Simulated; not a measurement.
# Amorphous polyisobutylene (as short chains C10H22) at 400 K (64 atoms): a short ab initio trajectory

Wanted: a short trajectory of amorphous polyisobutylene (as short chains C10H22) at 400 K (64 atoms) with its pair distributions.

Program: an electronic-structure code. Level of theory: Kohn-Sham DFT, PBE+D4, PAW (set soft_2), plane waves. Results are calculated unless marked as measured.

Report form: the programs' logs are mostly left out.

## 1. The structure

The cell holds 64 atoms: 20 C and 44 H. Cell: a = 8.318 Å, b = 8.318 Å, c = 8.318 Å, α = 90.0°, β = 90.0°, γ = 90.0°. 2 polyisobutylene chains of 2 units with methyl end groups placed at random, at 0.821 g/cm³; overlaps pushed apart, then 20 ps at 800 K with MMFF94 bonds, angles, torsions, charges and radii (Halgren, J. Comput. Chem. 17, 490 (1996)) in harmonic and 12-6 forms. Snapshot after 30 ps at 400 K and fixed volume.

Limits known from the start: The network of contacts between molecules at the start is that of the classical potential that made the cell. The density was typed from a rule of thumb and may lie off the real one at this temperature. The Brillouin zone is sampled at Γ only, in a cell whose shortest periodic width is 8 Å.

## 2. Dynamics at 400 K

A Nosé–Hoover thermostat steers the temperature while disturbing the dynamics little. The time step is 0.5 fs, short enough for the stretching of bonds to hydrogen.

File input.yaml:

```yaml
crystal:
  lattice:
    - [8.31826, 0.0, 0.0]
    - [0.0, 8.31826, 0.0]
    - [0.0, 0.0, 8.31826]
  atoms:
    - { symbol: C, position: [0.59157, 0.16775, 0.10968] }
    - { symbol: C, position: [0.6202, 0.22368, 0.27847] }
    - { symbol: C, position: [0.49929, 0.18242, 0.40448] }
    - { symbol: C, position: [0.55378, 0.22918, 0.57468] }
    - { symbol: C, position: [0.48955, 0.00287, 0.42017] }
    - { symbol: C, position: [0.32445, 0.23996, 0.36434] }
    - { symbol: C, position: [0.27819, 0.4225, 0.36804] }
    - { symbol: C, position: [0.24325, 0.48113, 0.53623] }
[... 52 atom lines left out ...]
    - { symbol: H, position: [0.63975, 0.50972, 0.96416] }
    - { symbol: H, position: [0.82224, 0.71515, 0.59179] }
    - { symbol: H, position: [0.64516, 0.78692, 0.66032] }
    - { symbol: H, position: [0.67388, 0.57263, 0.64408] }
kpoints:
  mp_grid: { grid: [1, 1, 1] }
hamiltonian:
  xc: pbe
  dispersion: d4
scf:
  occupations: { method: fermi_dirac, width: 0.05 }
output:
  forces: true
md:
  timestep: 0.5
  n_steps: 800
  ensemble: nvt_nose_hoover
  temperature: 400
  initial_velocities: maxwell_boltzmann
  seed: 2996
```

Run with:

```sh
> dft run input.yaml --threads 4 --pin off --max-ram 8192MiB --backend cpu --events-out ev --progress --plain --runs-dir out
```

It took 35 min on 4 threads of Arm Neoverse V1, shared host; peak memory 0.56 GiB; 2.3 h of CPU time.

The program notes that it switched symmetry off.

The trajectory, sampled:

| time (fs) | T (K) | potential (meV/atom) | conserved (meV/atom) |
| --- | --- | --- | --- |
| 0.0 | 400 | 0.0 | 0.00 |
| 26.5 | 414 | -1.8 | -0.02 |
| 53.5 | 458 | -7.9 | -0.11 |
| 80.0 | 407 | -2.0 | -0.03 |
| 106.5 | 372 | 1.1 | -0.01 |
| 133.5 | 413 | -6.3 | -0.11 |
| 160.0 | 425 | -10.7 | -0.14 |
| 186.5 | 345 | -4.2 | -0.08 |
| 213.5 | 369 | -10.7 | -0.10 |
| 240.0 | 370 | -13.6 | -0.09 |
| 266.5 | 339 | -11.4 | -0.10 |
| 293.5 | 384 | -17.9 | -0.15 |
| 320.0 | 342 | -12.2 | -0.15 |
| 346.5 | 344 | -11.2 | -0.12 |
| 373.5 | 344 | -9.4 | -0.07 |
| 400.0 | 386 | -13.0 | -0.14 |

Mean square displacement from the first frame to the last: C 0.89 Å², H 1.9 Å².

Mean square displacement against time lag:

| time lag (fs) | C (Å²) | H (Å²) |
| --- | --- | --- |
| 0.5 | 2.0e-5 | 2.4e-4 |
| 8.5 | 0.00448 | 0.0391 |
| 17.0 | 0.0125 | 0.0867 |
| 25.0 | 0.0197 | 0.123 |
| 33.5 | 0.0293 | 0.194 |
| 42.0 | 0.0410 | 0.258 |
| 50.0 | 0.0528 | 0.315 |
| 58.5 | 0.0657 | 0.374 |
| 67.0 | 0.0782 | 0.398 |
| 75.0 | 0.0905 | 0.421 |
| 83.5 | 0.105 | 0.450 |
| 91.5 | 0.119 | 0.453 |
| 100.0 | 0.134 | 0.463 |
| 108.5 | 0.153 | 0.484 |
| 116.5 | 0.171 | 0.498 |
| 125.0 | 0.190 | 0.524 |
| 133.5 | 0.210 | 0.552 |
| 141.5 | 0.229 | 0.579 |
| 150.0 | 0.252 | 0.626 |
| 158.0 | 0.275 | 0.669 |
| 166.5 | 0.299 | 0.713 |
| 175.0 | 0.323 | 0.765 |
| 183.0 | 0.346 | 0.808 |
| 191.5 | 0.371 | 0.859 |
| 200.0 | 0.396 | 0.908 |

The drift taken off is the plain mean over atoms, not the centre of mass, so with hydrogen in the cell the heavy atoms' values at short lags are too large.

Over the second half of 400 fs the temperature averages 352 K with swings of 28 K r.m.s. The conserved energy stays within 0.22 meV/atom, peak to peak. From first frame to last H has the largest mean square displacement, 1.9 Å² at the end; the farthest move is 3.35 Å. The run spans 0.40 ps, too short for its means to be equilibrium values.

## 3. Distances and neighbours late in the run

The g(r) is a mean over the second half; what follows it is taken at the last frame.

Density 0.821 g/cm³, 8.993 Å³ an atom.

Mean of 14 frames. g(r), total and by pair (bins of 0.2 Å):

| r (Å) | total | H-H | H-C | C-C |
| --- | --- | --- | --- | --- |
| 1.00 | 1.96 | 0.00 | 4.56 | 0.00 |
| 1.20 | 2.09 | 0.00 | 4.86 | 0.00 |
| 1.40 | 0.08 | 0.00 | 0.00 | 0.86 |
| 1.60 | 0.96 | 0.43 | 0.00 | 7.69 |
| 1.80 | 1.23 | 2.60 | 0.00 | 0.00 |
| 2.00 | 0.34 | 0.39 | 0.35 | 0.00 |
| 2.20 | 1.32 | 0.66 | 2.36 | 0.00 |
| 2.40 | 0.86 | 1.05 | 0.44 | 1.73 |
| 2.60 | 1.27 | 1.08 | 1.13 | 2.69 |
| 2.80 | 1.14 | 0.90 | 1.55 | 0.52 |
| 3.00 | 0.88 | 0.87 | 1.03 | 0.24 |
| 3.20 | 0.80 | 0.91 | 0.72 | 0.64 |
| 3.40 | 1.00 | 0.97 | 1.12 | 0.65 |
| 3.60 | 1.08 | 1.21 | 1.08 | 0.44 |
| 3.80 | 0.98 | 1.33 | 0.68 | 0.61 |
| 4.00 | 0.99 | 1.09 | 0.89 | 0.89 |

Bonds by pair of elements; cutoffs follow the first minimum of g(r), held within bounds set by covalent radii, and pairs that aren't listed don't count as bonded:

| pair A-B | cutoff (Å) | bonds | mean length (Å) | spread (Å) | shortest (Å) | B about A | A about B |
| --- | --- | --- | --- | --- | --- | --- | --- |
| H-C | 1.34 | 44 | 1.11 | 0.031 | 1.02 | 1 | 2.2 |
| C-C | 1.85 | 18 | 1.57 | 0.04 | 1.50 | 1.8 | 1.8 |

How many atoms have how many bonded neighbours:

| element | mean | 1 | 4 |
| --- | --- | --- | --- |
| C | 4 | 0 | 20 |
| H | 1 | 44 | 0 |

Bond angles (no mean is given where the spread exceeds 20°):

| angle | count | mean (°) | spread (°) |
| --- | --- | --- | --- |
| C-C-H | 52 | 110 | 4.6 |
| H-C-H | 40 | 107 | 4.3 |
| C-C-C | 28 | 111 | 5.8 |

For some of the pairs, g(r) has its first main peak near 1.8 Å (H-H), 1.1 Å (H-C) and 1.6 Å (C-C). By these cutoffs all C atoms have 4 and all H atoms have 1 bonded neighbour. The C-C-H angle averages 110° with a spread of 5°.

## 4. Single point at the last frame

The last frame is solved once more, with the analyses that the dynamics left out.

File input.yaml:

```yaml
crystal:
  lattice:
    - [8.31826, 0.0, 0.0]
    - [0.0, 8.31826, 0.0]
    - [0.0, 0.0, 8.31826]
  atoms:
    - { symbol: C, position: [0.48906, 0.24561, 0.05282] }
    - { symbol: C, position: [0.58608, 0.2924, 0.19718] }
    - { symbol: C, position: [0.54154, 0.21151, 0.36686] }
    - { symbol: C, position: [0.66929, 0.26886, 0.49411] }
    [... 54 atom lines left out ...]
    - { symbol: H, position: [0.68691, 0.79758, 0.11918] }
    - { symbol: H, position: [0.5451, 0.85147, 0.96155] }
    - { symbol: H, position: [0.5622, 0.64183, 0.02181] }
    - { symbol: H, position: [0.69232, 0.77258, 0.5889] }
    - { symbol: H, position: [0.55236, 0.83738, 0.72244] }
    - { symbol: H, position: [0.56724, 0.63202, 0.69926] }
kpoints:
  mp_grid: { grid: [1, 1, 1] }
hamiltonian:
  xc: pbe
  dispersion: d4
scf:
  occupations: { method: fermi_dirac, width: 0.05 }
output:
  forces: true
  stress: true
  populations: true
  dos:
    method: { smearing: { sigma: 0.1 } }
    de: 0.1
    projected: { site_lists: { C: [C], H: [H] } }
  eigenvalues: true
  write_density: true
  write_potential: true
  volumetric_format: npy
```

Elapsed: 4.5 s, on 4 threads; peak memory 0.54 GiB; 17 s of CPU time.

The program notes that the exchange-correlation potential is rough where the density is thin.

The run gave:

```
free energy                                      : -5728.4747 eV
free energy per atom                             : -89.5074 eV/atom
SCF cycles                                       : 8
pressure                                         : -2.155 GPa
r.m.s. force component                           : 0.8559 eV/Å
longest force                                    : 3.679 eV/Å
Fermi energy                                     : 0.9012 eV
gap (highest filled to lowest empty level) : 5.144 eV
spilling of the projection                       : 0.01092
```

Length of the force by element:

| element | coordination | atoms | mean length of the force (eV/Å) | spread | least | most |
| --- | --- | --- | --- | --- | --- | --- |
| C | all | 20 | 1.91 | 0.835 | 0.618 | 3.68 |
| H | all | 44 | 0.943 | 0.577 | 0.179 | 3.57 |

Löwdin charges by element (they lack the spilled electrons, 0.021 e an atom on average):

| element | coordination | atoms | mean charge (e) | spread | least | most |
| --- | --- | --- | --- | --- | --- | --- |
| C | all | 20 | -0.308 | 0.209 | -0.472 | 0.092 |
| H | all | 44 | 0.171 | 0.012 | 0.146 | 0.201 |

States in the cell by windows of 1 eV, zero at the Fermi level; the larger projections on atomic orbitals stand beside the total:

| from (eV) | to (eV) | total | C p | H s | C s |
| --- | --- | --- | --- | --- | --- |
| -10 | -9 | 6.2 | 2.9 | 1.5 | 1.7 |
| -9 | -8 | 1.8 | 0.9 | 0.5 | 0.4 |
| -8 | -7 | 14.1 | 9.8 | 3.7 | 0.3 |
| -7 | -6 | 14.3 | 9.8 | 4.2 | 0.2 |
| -6 | -5 | 19.1 | 12.1 | 6.6 | 0.2 |
| -5 | -4 | 20.6 | 13.3 | 7.0 | 0.2 |
| -4 | -3 | 13.9 | 10.1 | 3.6 | 0.2 |
| -3 | -2 | 2.1 | 1.7 | 0.4 | 0.0 |
| -2 | 2 | 0.0 | 0.0 | 0.0 | 0.0 |
| 2 | 3 | 2.0 | 0.1 | 0.9 | 0.6 |
| 3 | 4 | 5.1 | 0.8 | 1.9 | 0.6 |
| 4 | 5 | 12.2 | 2.3 | 4.2 | 1.4 |

Between -17 and -10 eV lie 32 more states.

The levels nearest the highest filled one (over half full), pooled over k-points and spins:

| level less the highest filled one (eV) | occupation |
| --- | --- |
| -1.10 | 2 |
| -0.982 | 2 |
| -0.850 | 2 |
| -0.843 | 2 |
| -0.531 | 2 |
| 0 | 2 |
| 5.14 | 0 |
| 6.15 | 0 |
| 6.38 | 0 |
| 6.58 | 0 |
| 6.78 | 0 |
| 6.98 | 0 |

Electrostatic potential energy in the ac plane at fractional y = 0.837, with atoms of C and H within 0.2 Å of it. With pseudopotentials it is smooth inside the atoms' cores, unlike the true potential.

Ten even steps from '_' (-44 eV) to '@' (4 eV), each cell a mean:
```
@@%%==..--##%%@@@@@@@@%%..--**##%%@@@@@@@@@@@@
@@##..____==--%%@@@@@@%%++**%%%%@@@@%%%%%%@@@@
%%##::__..==::##@@@@@@@@@@@@@@@@%%%%##++**%%@@
******++##%%%%@@@@@@@@@@@@@@@@@@%%%%##++**%%%%
--++##@@@@@@@@@@@@@@@@@@%%%%@@@@@@%%%%%%%%%%##
++**%%@@@@@@@@@@@@@@@@%%--==%%%%@@@@@@@@@@@@%%
##**%%@@@@@@@@@@@@@@@@%%::::##%%@@@@@@@@@@@@%%
::__--##%%@@@@@@@@@@@@@@%%%%%%%%@@@@@@@@@@@@%%
____..++--**@@@@@@@@@@@@@@@@@@@@@@@@@@@@@@@@**
..__::**--##@@@@@@@@@@@@@@@@@@@@@@@@@@@@@@@@##
##**##%%%%@@@@@@@@@@@@@@@@@@@@@@@@@@@@@@@@@@%%
@@@@@@@@@@@@@@@@@@@@@@@@@@@@@@@@@@@@@@@@@@@@@@
@@@@@@@@@@@@@@@@@@@@@@@@@@@@@@@@@@@@@@@@@@@@@@
@@@@@@@@@@@@@@@@@@@@@@@@@@@@@@@@@@@@@@@@@@@@@@
@@@@@@@@@@@@@@@@@@@@@@@@@@@@@@@@@@@@@@@@@@@@@@
@@@@@@@@@@@@@@@@@@@@@@@@@@@@@@@@@@@@@@@@@@@@@@
@@@@@@@@@@@@@@@@@@@@@@@@@@@@@@@@@@@@@@@@@@@@@@
@@@@@@@@%%##@@@@@@@@@@@@@@@@@@@@@@@@@@@@@@@@@@
++%%####--..%%@@@@@@@@@@@@@@@@@@@@@@@@@@@@%%++
::++..::--==%%@@@@@@@@@@@@@@@@##**@@@@@@@@%%::
**--____++%%@@@@@@@@@@@@@@@@%%##**@@@@@@@@@@##
%%++..::##@@@@@@@@@@@@@@@@%%##%%%%@@@@@@@@@@@@
@@%%##**%%@@@@@@@@@@@@@@##**++**%%@@@@@@@@@@@@
```
Columns run along a (8.3 Å; values clipped at the 3rd and 97th percentile), rows up along c (8.3 Å). Atoms in or near the plane, at fractional coordinates: C at (0.14, 0.92), C at (0.05, 0.61), H at (0.99, 0.15), H at (0.21, 0.17), H at (0.26, 0.90), H at (0.19, 0.60), H at (0.55, 0.96), H at (0.55, 0.72).

Valence density in the ac plane at fractional y = 0.837, with atoms of C and H within 0.2 Å of it. It is the smooth field of the valence electrons, not physical close to the nuclei.

Ten even steps from '0' (0.0 e/Å³) to '9' (1.9 e/Å³), each cell a mean:
```
02686420000289632111100
13799961000144322233210
25888862000011112356421
45654320000000012466433
55321000000011111233223
55210000000156321111113
55310000000168521000012
78642100000023321000003
89976200000001121000013
78765200000000011000013
55321000000000000000002
21100000000000000000001
00000000000000000000000
00000000000000000000000
00000000000000000000000
00000000000000000000000
00000000000000000000000
11112100000000000000000
53347610000000000000003
87789610000000122000015
57886200000001243100002
25774100000012342100000
13674100000146542000000
```
Columns run along a (8.3 Å), rows up along c (8.3 Å). Atoms in or near the plane, at fractional coordinates: C at (0.14, 0.92), C at (0.05, 0.61), H at (0.99, 0.15), H at (0.21, 0.17), H at (0.26, 0.90), H at (0.19, 0.60), H at (0.55, 0.96), H at (0.55, 0.72).

Mean Löwdin charges: C -0.31, H +0.17 e (they miss 1.1 % of the electrons, so they add up to more than the cell's charge). The largest share in the top eV of filled states is C p (75 % of the projected weight), and in the lowest eV of empty states H s (56 % of the projected weight).

A closer look about C34, which bears the longest force: 9 atoms, nearest first, numbered in the order of the input, with positions taken from that point.

| atom | x | y | z | distance (Å) | bonds | Löwdin charge (e) | Fx | Fy | Fz (eV/Å) |
| --- | --- | --- | --- | --- | --- | --- | --- | --- | --- |
| C34 | 0.00 | 0.00 | 0.00 | 0.00 | 4 | -0.28 | -3.58 | -0.34 | 0.80 |
| H46 | 1.00 | 0.29 | -0.15 | 1.05 | 1 | 0.19 | 1.64 | 0.20 | -0.89 |
| H47 | -0.19 | -1.08 | -0.18 | 1.11 | 1 | 0.17 | 0.73 | 0.24 | 0.42 |
| C33 | -0.26 | 0.40 | 1.51 | 1.58 | 4 | -0.45 | -2.93 | 1.51 | -1.22 |
| C35 | -1.01 | 0.69 | -1.03 | 1.60 | 4 | 0.09 | -0.36 | 1.87 | -0.51 |
| H45 | 0.55 | 0.19 | 2.13 | 2.21 | 1 | 0.20 | 1.08 | -0.79 | 1.02 |
| H43 | -0.38 | 1.53 | 1.57 | 2.22 | 1 | 0.16 | 0.29 | -0.79 | -0.21 |
| H44 | -1.29 | 0.08 | 1.95 | 2.34 | 1 | 0.16 | 1.73 | -0.16 | -0.62 |
| H53 | 0.37 | 2.16 | -1.02 | 2.41 | 1 | 0.20 | 3.51 | 0.67 | -0.06 |

The column of bonds counts only the pairs H-C within 1.34 Å, C-C within 1.85 Å; other neighbours, such as metal atoms beside each other in a compound, aren't counted, and periodic images can show an atom twice.

## 5. Other settings

Changed here: scf.algorithm = "density_mixing" and scf.mixing.preconditioner = "local_kerker".

input.yaml, the sections that differ from step 4:

```yaml
scf:
  occupations: { method: fermi_dirac, width: 0.05 }
  mixing: { preconditioner: local_kerker }
  algorithm: density_mixing
output:
  forces: true
  stress: true
  populations: intrinsic
  dos:
    method: { smearing: { sigma: 0.08 } }
    de: 0.1
    projected: { site_lists: { C: [C], H: [H] } }
  eigenvalues: true
# crystal, kpoints, hamiltonian: as in step 4
```

The job ended after 4.3 s (4 threads; peak memory 0.55 GiB).

Geometry and reference: those of the single point at the last frame.

Forces differ from those of the single point at the last frame by 0.026 meV/Å r.m.s., 0.003 % of their size.

## 6. Results

| Property | Result |
| --- | --- |
| mean temperature, second half | 352 K |
| temperature swing, second half | 27.76 K |
| slope of the conserved energy against time, by least squares | -0.2153 meV/atom/ps |
| free energy per atom | -89.5074 eV/atom |
| pressure | -2.155 GPa |
| r.m.s. force component | 0.8559 eV/Å |
| gap (highest filled to lowest empty level) | 5.144 eV |
| wall time of the 3 DFT runs | 35 min |

**Reading.** Over the second half of 400 fs the temperature averages 352 K with swings of 28 K r.m.s. The conserved energy stays within 0.22 meV/atom, peak to peak. The run spans 0.40 ps, too short for its means to be equilibrium values. Counting bonds as in the table, all C atoms have 4 and all H atoms have 1 bonded neighbour. The highest filled and lowest empty levels differ by 5.14 eV (at Γ alone); a semilocal functional tends to put such gaps too low. In a disordered cell it changes from sample to sample, and tail or defect levels can set it.

What to keep in mind: The network of contacts between molecules at the start is that of the classical potential that made the cell; DFT moved the atoms only locally, and no bond changed. The stress is far from hydrostatic: its diagonal is 0.3, -2.3, -4.5 GPa, compression counted positive. The pressure of -2.2 GPa is that of one thermal frame at a volume set beforehand, without the kinetic term and with the strain of bonds inside molecules.

[Logs are printed without paths, hosts, clocks, repeated set-up lines and the standing remarks that a program may print on its own settings, such as how far it seeks lower states.]

[Hosts, paths, dates, database ids (printed as entryN), source tags and the programs' standing remarks are cut or masked in the printed files.]

[The MMFF94 radii named for the starting cell were scaled by 0.96; in molecules described by MMFF94, hydrogen bound to N, O or S took a small fixed 12-6 site in their place.]
